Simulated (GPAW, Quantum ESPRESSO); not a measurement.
# ZnNi (Pm-3m): the Ni K absorption edge, part 2 of 4

Do two independent programs agree on the Ni K edge of ZnNi (Pm-3m)? The same cell and functional are run with XSpectra and with GPAW.

Quantum ESPRESSO 7.5 and GPAW 26.7.0; core-hole supercells, plane-wave PAW LDA.

So far. Step 2 (The field without a hole (Quantum ESPRESSO)): The mesh shows no gap, so the system is treated as a metal and the core electron is put at the Fermi level (neutral cell). Step 3 (Spectrum without a core hole, Ni atom 2 (Quantum …): Main maxima below 30 eV (height): 16.9 eV (2.04) and 26.0 eV (1.48). A K edge sees empty p states.

The database entry behind the starting cell is an old determination (1936), so it need not match the best structure at ambient conditions.

## 5. The atom with a core hole (Quantum ESPRESSO)

Level of this step: all-electron atom with a core hole and its PAW potential, LDA, scalar-relativistic (Quantum ESPRESSO).

The final state has one core electron fewer, so a PAW data set is made for an atom with that hole.

File Ni.lda-n-kjpaw-1sch.ld1.in:

```
&input
   title='Ni', zed=28., rel=1, iswitch=3, dft='PZ',
   config='1s1 2s2 2p6 3s2 3p6 4s2 4p0 3d9'
/
&inputp
   file_pseudopw='Ni.lda-n-kjpaw-1sch.UPF', author='',
   lpaw=.true.,
   pseudotype=3,
   lloc=-1,
   rcloc=2.1,
   which_augfun='PSQ',
   rmatch_augfun_nc=.true.,
   nlcc=.true.,
   new_core_ps=.true.,
   rcore=1.0,
   tm=.true.,
   zval=11,
   lgipaw_reconstruction=.true., use_paw_as_gipaw=.true.
/
6
4S  1  0  2.00  0.00  1.30  2.20  0.0
4S  1  0  0.00  6.30  1.30  2.20  0.0
4P  2  1  0.00  0.00  1.30  2.20  0.0
4P  2  1  0.00  6.50  1.30  2.20  0.0
3D  3  2  9.00  0.00  1.30  1.80  0.0
3D  3  2  0.00  -0.40  1.30  1.80  0.0
```

The run is started by

```console
$ ld1.x < Ni.lda-n-kjpaw-1sch.ld1.in > Ni.lda-n-kjpaw-1sch.ld1.out
```

Log:

```text
     [... banner and references ...]
PAW data will be used for GIPAW calculation
     --------------------------- All-electron run ----------------------------

     Ni
     scalar relativistic calculation

     atomic number is 28.00
     dft =PZ   lsd =0 sic =0 latt =0  beta=0.20 tr2=1.0E-14
     Exchange-correlation= PZ
                           (   1   1   0   0   0   0   0)
     mesh =1195 r(mesh) =  98.77016 a.u. xmin = -7.00 dx = 0.01250
     1 Ry =  13.60569312 eV, c = 137.03599908

     n l     nl                  e(Ry)          e(Ha)          e(eV)
     1 0     1S 1( 1.00)      -625.5175      -312.7587     -8510.5985
     2 0     2S 1( 2.00)       -76.5321       -38.2661     -1041.2727
     2 1     2P 1( 6.00)       -67.5828       -33.7914      -919.5115
[...]
final scf error:  6.0E-15 reached in  25 iterations

     Etot =   -2422.963619 Ry,   -1211.481809 Ha,  -32966.099443 eV

     Ekin =    2449.761399 Ry,    1224.880700 Ha,   33330.701820 eV
     Encl =   -5980.498563 Ry,   -2990.249281 Ha,  -81368.828166 eV
     Eh   =    1215.055174 Ry,     607.527587 Ha,   16531.667824 eV
     Exc  =    -107.281629 Ry,     -53.640814 Ha,   -1459.640922 eV

     normalization and overlap integrals

     s(1S/1S) =  1.000000  <r> =   0.0536  <r2> =    0.0039  r(max) =   0.0353
     s(1S/2S) = -0.003855
     s(1S/3S) = -0.001432
     s(1S/4S) = -0.000346
     s(2S/2S) =  1.000000  <r> =   0.2391  <r2> =    0.0674  r(max) =   0.2004
[...]
s(2P/2P) =  1.000000  <r> =   0.2074  <r2> =    0.0527  r(max) =   0.1581
     s(2P/3P) = -0.000683
     s(2P/4P) = -0.000103
     s(3S/3S) =  1.000000  <r> =   0.7205  <r2> =    0.6004  r(max) =   0.6174
[...]
Ekin =    2449.761399 Ry,    1224.880700 Ha,   33330.701820 eV
     Encl =   -5980.498563 Ry,   -2990.249281 Ha,  -81368.828166 eV
     Eh   =    1215.055174 Ry,     607.527587 Ha,   16531.667824 eV
     Exc  =    -107.281629 Ry,     -53.640814 Ha,   -1459.640922 eV

     normalization and overlap integrals

[...]
s(2S/4S) = -0.000199
     s(2P/2P) =  1.000000  <r> =   0.2074  <r2> =    0.0527  r(max) =   0.1581
     s(2P/3P) = -0.000683
     s(2P/4P) = -0.000103
     s(3S/3S) =  1.000000  <r> =   0.7205  <r2> =    0.6004  r(max) =   0.6174
     s(3S/4S) = -0.000116
     s(3P/3P) =  1.000000  <r> =   0.7471  <r2> =    0.6603  r(max) =   0.6174
     s(3P/4P) = -0.000063
     s(4S/4S) =  1.000000  <r> =   2.7447  <r2> =    8.8232  r(max) =   2.1821
     s(4P/4P) =  1.000000  <r> =   4.1575  <r2> =   21.0528  r(max) =   3.0966
     s(3D/3D) =  1.000000  <r> =   0.9526  <r2> =    1.2323  r(max) =   0.5947

     ------------------------ End of All-electron run ------------------------

     ---------------------- Testing the pseudopotential ----------------------

     Ni
     scalar relativistic calculation

     atomic number is 28.00   valence charge is 11.00
     dft = SLA  PZ   NOGX NOGC   lsd =0 sic =0 latt =0  beta=0.20 tr2=1.0E-14
     mesh =1195 r(mesh) =  98.77016 xmin = -7.00 dx = 0.01250

     n l     nl             e AE (Ry)        e PS (Ry)    De AE-PS (Ry)
[...]
2 1     4P   1( 0.00)       -0.09875       -0.09875        0.00000
     3 2     3D   1( 9.00)       -0.74339       -0.74340        0.00000

     eps = 1.6E-15  iter =  4

     Etot =   -2422.963619 Ry,   -1211.481809 Ha,  -32966.099443 eV
     Etotps =  -185.637683 Ry,     -92.818842 Ha,   -2525.729353 eV

     Ekin =     187.049430 Ry,      93.524715 Ha,    2544.937146 eV
     Encl =    -362.496068 Ry,    -181.248034 Ha,   -4932.010263 eV
     Ehrt =      97.090578 Ry,      48.545289 Ha,    1320.984613 eV
     Ecxc =    -107.281624 Ry,     -53.640812 Ha,   -1459.640849 eV
     (Ecc =     -20.644917 Ry,     -10.322458 Ha,    -280.888400 eV)

     ---------------------- End of pseudopotential test ----------------------
```

Elapsed: 0.68 s, on 1 MPI rank of Arm Neoverse V2, shared host; peak memory 0.13 GiB.

Removing the core electron and adding it to the valence shell costs the free atom 8342.3 eV.

## 6. Supercell with XCH, Ni atom 2 (Quantum ESPRESSO)

The holes are 5.8 Å apart. The excited electron is kept in the cell, where it fills the lowest empty states and screens the hole.

File scf.in:

```
&control
   calculation='scf', prefix='x', pseudo_dir='../pp', outdir='tmp', tprnfor=.true.
/
&system
   ibrav=0, nat=16, ntyp=3, nbnd=118
   ecutwfc=47, ecutrho=310
   occupations='smearing', smearing='mv', degauss=0.015
   nspin=2
   starting_magnetization(2)=0.20
   starting_magnetization(3)=0.20
/
&electrons
   conv_thr=1.6e-07, electron_maxstep=120
   mixing_beta=0.3, mixing_mode='local-TF'
/
ATOMIC_SPECIES
Zn 1.0 Zn.lda-dn-kjpaw.UPF
Ni0 1.0 Ni.lda-n-kjpaw-1sch.UPF
Ni 1.0 Ni.lda-n-kjpaw.UPF
CELL_PARAMETERS angstrom
  5.81660000 0.00000000 0.00000000
  0.00000000 5.81660000 0.00000000
  0.00000000 0.00000000 5.81660000
ATOMIC_POSITIONS crystal
Zn   0.25000000 0.25000000 0.25000000
Zn   0.25000000 0.25000000 0.75000000
Zn   0.25000000 0.75000000 0.25000000
Zn   0.75000000 0.25000000 0.25000000
Zn   0.25000000 0.75000000 0.75000000
Zn   0.75000000 0.25000000 0.75000000
Zn   0.75000000 0.75000000 0.25000000
Zn   0.75000000 0.75000000 0.75000000
Ni0  0.00000000 0.00000000 0.00000000
Ni   0.00000000 0.00000000 0.50000000
Ni   0.00000000 0.50000000 0.00000000
Ni   0.50000000 0.00000000 0.00000000
Ni   0.00000000 0.50000000 0.50000000
Ni   0.50000000 0.00000000 0.50000000
Ni   0.50000000 0.50000000 0.00000000
Ni   0.50000000 0.50000000 0.50000000
K_POINTS automatic
5 5 5 0 0 0
```

The run is started by

```console
$ OMP_NUM_THREADS=1 mpirun --oversubscribe --bind-to none -np 4 pw.x -nk 4 -in scf.in > scf.out
```

Log:

```text
     [... banner and references ...]
[banner, memory and clock lines left out]
using ibrav=0 with symmetry is DISCOURAGED, use correct ibrav instead

     G-vector sticks info

     bravais-lattice index     =            0
     lattice parameter (alat)  =      10.9918  a.u.
     unit-cell volume          =    1328.0187 (a.u.)^3
     number of atoms/cell      =           16
     number of atomic types    =            3
     number of electrons       =       177.00
     number of Kohn-Sham states=          118
     kinetic-energy cutoff     =      47.0000  Ry
     charge density cutoff     =     310.0000  Ry
     scf convergence threshold =      1.6E-07
     mixing beta               =       0.3000
     number of iterations used =            8  local-TF  mixing
     Exchange-correlation= SLA  PZ   NOGX NOGC
                           (   1   1   0   0   0   0   0)

     celldm(1)=  10.991781  celldm(2)=   0.000000  celldm(3)=   0.000000
     celldm(4)=   0.000000  celldm(5)=   0.000000  celldm(6)=   0.000000

     crystal axes: (cart. coord. in units of alat)
               a(1) = (   1.000000   0.000000   0.000000 )
               a(2) = (   0.000000   1.000000   0.000000 )
               a(3) = (   0.000000   0.000000   1.000000 )

     reciprocal axes: (cart. coord. in units 2 pi/alat)
               b(1) = (  1.000000  0.000000  0.000000 )
               b(2) = (  0.000000  1.000000  0.000000 )
               b(3) = (  0.000000  0.000000  1.000000 )

     PseudoPot. #1 for Zn:     Pseudo is Projector augmented-wave + core cor, Zval = 12.0

[...]
k = 0.0000 0.0000 0.0000 (  7123 PWs)   bands (ev):

     2.3141   4.6173   4.6462   4.6462   4.7986   4.7986   4.7986   4.8413
     4.8413   4.9617   4.9617   4.9617   4.9685   4.9685   4.9685   5.0816
     5.0816   5.0816   5.2984   5.2984   5.2984   5.3218   5.3218   5.3218
[...]
15.7451  15.9067  15.9067  16.6964  17.5788  17.5788  17.5788  18.0992
    18.0992  18.0992  19.3143  19.3143  19.3143  20.1551  24.8118  24.8118
    24.9607  24.9607  24.9607  25.0954  25.0954  25.0955

     [... bands of 19 further k-points ...]

     the Fermi energy is    12.3858 ev

!    total energy              =   -3359.07444469 Ry
     total all-electron energy =    -52374.850601 Ry
     estimated scf accuracy    <       0.00000003 Ry
     smearing contrib. (-TS)   =       0.00102847 Ry
     internal energy E=F+TS    =   -3359.07547316 Ry

     The total energy is F=E-TS. E is the sum of the following terms:
     one-electron contribution =    -520.57504650 Ry
     hartree contribution      =     520.66922496 Ry
     xc contribution           =    -702.64736349 Ry
     ewald contribution        =   -1301.97878202 Ry
     one-center paw contrib.   =   -1354.54350611 Ry

     total magnetization       =     0.00 Bohr mag/cell
     absolute magnetization    =     0.00 Bohr mag/cell

     convergence has been achieved in  15 iterations

     Forces acting on atoms (cartesian axes, Ry/au):

     atom    1 type  1   force =     0.00483393    0.00483393    0.00483393
     atom    2 type  1   force =     0.00483393    0.00483393   -0.00483393
     atom    3 type  1   force =     0.00483393   -0.00483393    0.00483393
[...]
atom   15 type  3   force =     0.00000000    0.00000000    0.00000000
     atom   16 type  3   force =     0.00000000    0.00000000    0.00000000

     Total force =     0.023681     Total SCF correction =     0.000330

     XML data file, charge density, pseudopotentials, collected wavefunctions
```

The job ended after 2.9 min (4 MPI ranks; peak memory 0.35 GiB; 11 min of CPU time).

Energy with the hole: -712596.145 eV, cores included.

## 7. Spectrum with XCH, Ni atom 2 (Quantum ESPRESSO)

The Lanczos recursion gives the spectrum without computing empty bands; each polarisation needs a run of its own on the full k mesh. xe0 is set between filled and empty states, and states below it are cut, here at the Fermi level, which holds the excited electron. The file of filecore holds the core orbital, taken from the hole-free data set.

File xspectra.in:

```
&input_xspectra
   calculation='xanes_dipole', edge='K'
   prefix='x', outdir='tmp', xiabs=2, xe0=12.3858
   xonly_plot=.false., x_save_file='xanes.sav'
   xniter=3000, xcheck_conv=20, xerror=0.005
   xcoordcrys=.false., xepsilon(1)=1, xepsilon(2)=0, xepsilon(3)=0
/
&plot
   xnepoint=230, xemin=-10, xemax=45, terminator=.true., cut_occ_states=.true.
   xgamma=0.72
/
&pseudos
   filecore='../Ni.wfc'
/
&cut_occ
   cut_desmooth=0.1, cut_stepl=0.05, cut_stepu=0.05, cut_ierror=1e-5
/
4 4 4 0 0 0
```

The run is started by

```console
$ OMP_NUM_THREADS=1 mpirun --oversubscribe --bind-to none -np 4 xspectra.x -nk 4 -in xspectra.in > xspectra.out
```

Log:

```text
     [... banner and references ...]
Reading input_file

     calculation: xanes_dipole

     xepsilon  [cartesian coordinates]:   1.000000   0.000000   0.000000

     xonly_plot: FALSE
        => complete calculation: Lanczos + spectrum plot

     filecore (core-wavefunction file): ../Ni.wfc

     main plot parameters:
        cut_occ_states: TRUE
        gamma_mode:  constant
        -> using xgamma [eV]:  0.72
        xemin [eV]: -10.00
        xemax [eV]:  45.00
        xnepoint:  230
        xe0 [eV]:  12.385800 (energy zero read in input file)

     WARNING: variable ef_r is obsolete

                      Reading SCF save directory: x.save

     tmp/x.save/

     Exchange-correlation= PZ
                           (   1   1   0   0   0   0   0)

     G-vector sticks info

                           Getting the Fermi energy

     From SCF save directory (spin polarized work):
        ehomo [eV]:   12.7366 (highest occupied level:max of up and down)
        elumo [eV]:   12.7607 (lowest occupied level:min of up and down)
        ef    [eV]:   12.7366

     -> ef (in eV) will be written in x_save_file

                           Energy zero of the spectrum

     -> ef will NOT be used as energy zero of the spectrum
       (because xe0 read in input file)

     G-vector sticks info

     bravais-lattice index     =            0
     lattice parameter (alat)  =      10.9918  a.u.
     unit-cell volume          =    1328.0187 (a.u.)^3
     number of atoms/cell      =           16
     number of atomic types    =            3
     number of electrons       =       177.00
     number of Kohn-Sham states=          118
     kinetic-energy cutoff     =      47.0000  Ry
     charge density cutoff     =     310.0000  Ry
     Exchange-correlation= PZ
                           (   1   1   0   0   0   0   0)

     celldm(1)=  10.991781  celldm(2)=   0.000000  celldm(3)=   0.000000
     celldm(4)=   0.000000  celldm(5)=   0.000000  celldm(6)=   0.000000

     crystal axes: (cart. coord. in units of alat)
               a(1) = (   1.000000   0.000000   0.000000 )
               a(2) = (   0.000000   1.000000   0.000000 )
               a(3) = (   0.000000   0.000000   1.000000 )

     reciprocal axes: (cart. coord. in units 2 pi/alat)
               b(1) = (  1.000000  0.000000  0.000000 )
               b(2) = (  0.000000  1.000000  0.000000 )
               b(3) = (  0.000000  0.000000  1.000000 )

     PseudoPot. #1 for Zn:     Pseudo is Projector augmented-wave + core cor, Zval = 12.0

     PseudoPot. #2 for Ni:     Pseudo is Projector augmented-wave + core cor, Zval = 11.0

     PseudoPot. #3 for Ni:     Pseudo is Projector augmented-wave + core cor, Zval = 10.0

     atomic species   valence    mass     pseudopotential
     Zn               12.00     1.00000     Zn( 1.00)
     Ni0              11.00     1.00000     Ni( 1.00)
     Ni               10.00     1.00000     Ni( 1.00)

     Starting magnetic structure
     atomic species   magnetization
     Zn              0.000
     Ni0             0.200
     Ni              0.200

     48 Sym. Ops., with inversion, found

   Cartesian axes

     site n.     atom                  positions (alat units)
         1        Zn     tau(   1) = (   0.2500000   0.2500000   0.2500000  )
         2        Zn     tau(   2) = (   0.2500000   0.2500000   0.7500000  )
         3        Zn     tau(   3) = (   0.2500000   0.7500000   0.2500000  )
         4        Zn     tau(   4) = (   0.7500000   0.2500000   0.2500000  )
         5        Zn     tau(   5) = (   0.2500000   0.7500000   0.7500000  )
         6        Zn     tau(   6) = (   0.7500000   0.2500000   0.7500000  )
         7        Zn     tau(   7) = (   0.7500000   0.7500000   0.2500000  )
         8        Zn     tau(   8) = (   0.7500000   0.7500000   0.7500000  )
         9        Ni0    tau(   9) = (   0.0000000   0.0000000   0.0000000  )
        10        Ni     tau(  10) = (   0.0000000   0.0000000   0.5000000  )
[...]
k(    4) = (   0.0000000   0.0000000   0.7500000), wk =   0.0156250
        k(    5) = (   0.0000000   0.2500000   0.0000000), wk =   0.0156250
[...]
k(   62) = (   0.7500000   0.7500000   0.2500000), wk =   0.0156250
        k(   63) = (   0.7500000   0.7500000   0.5000000), wk =   0.0156250
        k(   64) = (   0.7500000   0.7500000   0.7500000), wk =   0.0156250

     Dense  grid:   122321 G-vectors     FFT dimensions: (  64,  64,  64)

     Smooth grid:    57747 G-vectors     FFT dimensions: (  48,  48,  48)

     The potential is recalculated from file :
     tmp/x.save/charge-density

     Starting wfcs are  144 atomic wfcs
     Checking if some PAW data can be deallocated...

               Reading core wavefunction file for the absorbing atom

     ../Ni.wfc successfully read

                              Attributing the PAW radii
                     for the absorbing atom [units: Bohr radius]

        PAW proj 1: r_paw(l= 0)= 3.30  (1.5*r_cut)
        PAW proj 2: r_paw(l= 0)= 3.30  (1.5*r_cut)
        PAW proj 3: r_paw(l= 1)= 3.30  (1.5*r_cut)
        PAW proj 4: r_paw(l= 1)= 3.30  (1.5*r_cut)
        PAW proj 5: r_paw(l= 2)= 2.70  (1.5*r_cut)
        PAW proj 6: r_paw(l= 2)= 2.70  (1.5*r_cut)

        NB: The calculation will not necessary use all these r_paw values.
            - For a edge in the electric-dipole approximation,
              only the r_paw(l=1) values are used.
            - For a K edge in the electric-quadrupole approximation,
              only the r_paw(l=2) values are used.

            - For a L2 or L3 edge in the electric-quadrupole approximation,

              all projectors (s, p and d) are used.

                          Starting XANES calculation
                     in the electric dipole approximation

     Method of calculation based on the Lanczos recursion algorithm
        - STEP 1: Construction of a kpoint-dependent Lanczos basis,
          in which the Hamiltonian is tridiagonal (each 'iter'
          corresponds to the calculation of one more Lanczos vector)
        - STEP 2: Calculation of the cross-section as a continued fraction
          averaged over the k-points.

     ... Begin STEP 1 ...

        Radial transition matrix element(s) used in the calculation of the
        initial vector of the Lanczos basis (|tilde{phi}_abs> normalized)
        | For PAW proj. (l=1) #1: radial matrix element =   0.003858601
        | For PAW proj. (l=1) #2: radial matrix element =   0.007737126

NB: the    32 k-point are not all listed below because npool=  4
        |-------------------------------------------------------------
        ! k-point #     1:  ( 0.0000,  0.0000,  0.0000),  0.0156,   1
        |-------------------------------------------------------------
 okvan= T
        |   Norm of the initial Lanczos vector: 0.56333608E-02
        |   Estimated error at iter     20:   1.02467162
        |   Estimated error at iter     40:   0.47665196
        |   Estimated error at iter     60:   0.39160013
        |   Estimated error at iter     80:   0.25232015
        |   Estimated error at iter    100:   0.01874113
        !   => CONVERGED at iter    120 with error=  0.00075754
        |-------------------------------------------------------------
        ! k-point #     2:  ( 0.0000,  0.0000,  0.2500),  0.0156,   1
        |-------------------------------------------------------------
 okvan= T
        |   Norm of the initial Lanczos vector: 0.56334151E-02
[...]
!   => CONVERGED at iter    280 with error=  0.00119280
        |-------------------------------------------------------------
     [... 29 further k-points ...]
        ! k-point #    32:  ( 0.2500,  0.7500,  0.7500),  0.0156,   1
        |-------------------------------------------------------------
 okvan= T
        |   Norm of the initial Lanczos vector: 0.56334873E-02
[...]
|   Estimated error at iter    200:   0.01032863
        |   Estimated error at iter    220:   0.01562459
        |   Estimated error at iter    240:   0.01508814
        !   => CONVERGED at iter    260 with error=  0.00358979

     Results of STEP 1 successfully written in x_save_file
     x_save_file name:
     ->  xanes.sav
     x_save_file version:  2

     ... End STEP 1 ...

     ... Begin STEP 2 ...

     The spectrum is calculated using the following parameters:
        xe0 [eV]:   12.3858
        the occupied states are elimintate from the spectrum
        xemin [eV]: -10.00
        xemax [eV]:  45.00
        xnepoint:  230
        constant broadening parameter [eV]:    0.720
        Core level energy [eV]:  -8333.
         (from electron binding energy of neutral atoms in X-ray data booklet)

     Cross-section successfully written in xanes.dat

     ... End STEP 2 ...

                                END JOB XSpectra
```

The job ended after 2 min (4 MPI ranks; peak memory 0.18 GiB; 8.1 min of CPU time).

The Ni K spectrum, Ni atom 2, excited-electron core hole (neutral cell) (energy from the energy zero of the input (xe0, at the border of filled and empty states); intensity scaled to a mean of 1 over the first 20 eV; the points at xe0, where the cut of filled states can leave a spike, are interpolated):

| E (eV) | intensity |
| --- | --- |
| -2.0 | 0.07 |
| -1.4 | 0.09 |
| -0.8 | 0.12 |
| -0.2 | 0.22 |
| 0.4 | 0.34 |
| 1.0 | 0.39 |
| 1.6 | 0.39 |
| 2.2 | 0.43 |
| 2.8 | 0.42 |
| 3.4 | 0.42 |
| 4.0 | 0.49 |
| 4.6 | 0.59 |
| 5.2 | 0.71 |
| 5.8 | 0.74 |
| 6.4 | 0.79 |
| 7.0 | 0.84 |
| 7.6 | 0.88 |
| 8.2 | 0.92 |
| 8.8 | 0.94 |
| 9.4 | 0.97 |
| 10.0 | 0.99 |
| 10.6 | 1.02 |
| 11.2 | 1.03 |
| 11.8 | 1.00 |
| 12.4 | 1.09 |
| 13.0 | 1.23 |
| 13.6 | 1.29 |
| 14.2 | 1.32 |
| 14.8 | 1.35 |
| 15.4 | 1.57 |
| 16.0 | 1.82 |
| 16.6 | 1.95 |
| 17.2 | 1.76 |
| 17.8 | 1.52 |
| 18.4 | 1.35 |
| 19.0 | 1.35 |
| 19.6 | 1.28 |
| 20.2 | 1.13 |
| 20.8 | 1.10 |
| 21.4 | 1.08 |
| 22.0 | 0.94 |
| 22.6 | 0.90 |
| 23.2 | 0.97 |
| 23.8 | 0.97 |
| 24.4 | 1.00 |
| 25.0 | 1.19 |
| 25.6 | 1.40 |
| 26.2 | 1.39 |
| 26.8 | 1.33 |
| 27.4 | 1.33 |
| 28.0 | 1.25 |
| 28.6 | 1.15 |
| 29.2 | 1.10 |
| 29.8 | 1.14 |
| 30.4 | 1.22 |
| 31.0 | 1.40 |
| 31.6 | 1.54 |

Main maxima below 30 eV (height): 16.7 eV (1.96) and 25.8 eV (1.43). A K edge sees empty p states, which here mix into the lowest empty bands, so that weight starts at the zero.

The total-energy difference is 8343.80 eV. One term is added: -28.76 eV, since the hole is spin-paired here and a spin-polarised one costs that much less in the free atom (computed apart). The photon energy is then 8315.04 eV. The tabulated edge of the element is 8333 eV. The functional leaves an error in such absolute values: in the free atom LDA prices this hole 17.6 eV below PBE (computed apart), and PBE is itself good to a few eV.

[end of part 2 of 4]

[Banner, clock and machine lines of the logs are left out without a mark of their own.]

[Logs are printed without paths, hosts, clocks, repeated set-up lines and the standing remarks that a program may print on its own settings, such as how far it seeks lower states.]

[Hosts, paths, dates, database ids (printed as entryN), source tags and the programs' standing remarks are cut or masked in the printed files.]

[Lists of maxima count a maximum above −3 eV only where it reaches 4 % of the highest in the window and stands out from its surroundings by 2 % of it (1.5 % where it reaches 55 %); shoulders and weaker maxima are passed over, and of the rest the first, up to two pre-edge ones and the few strongest are named.]
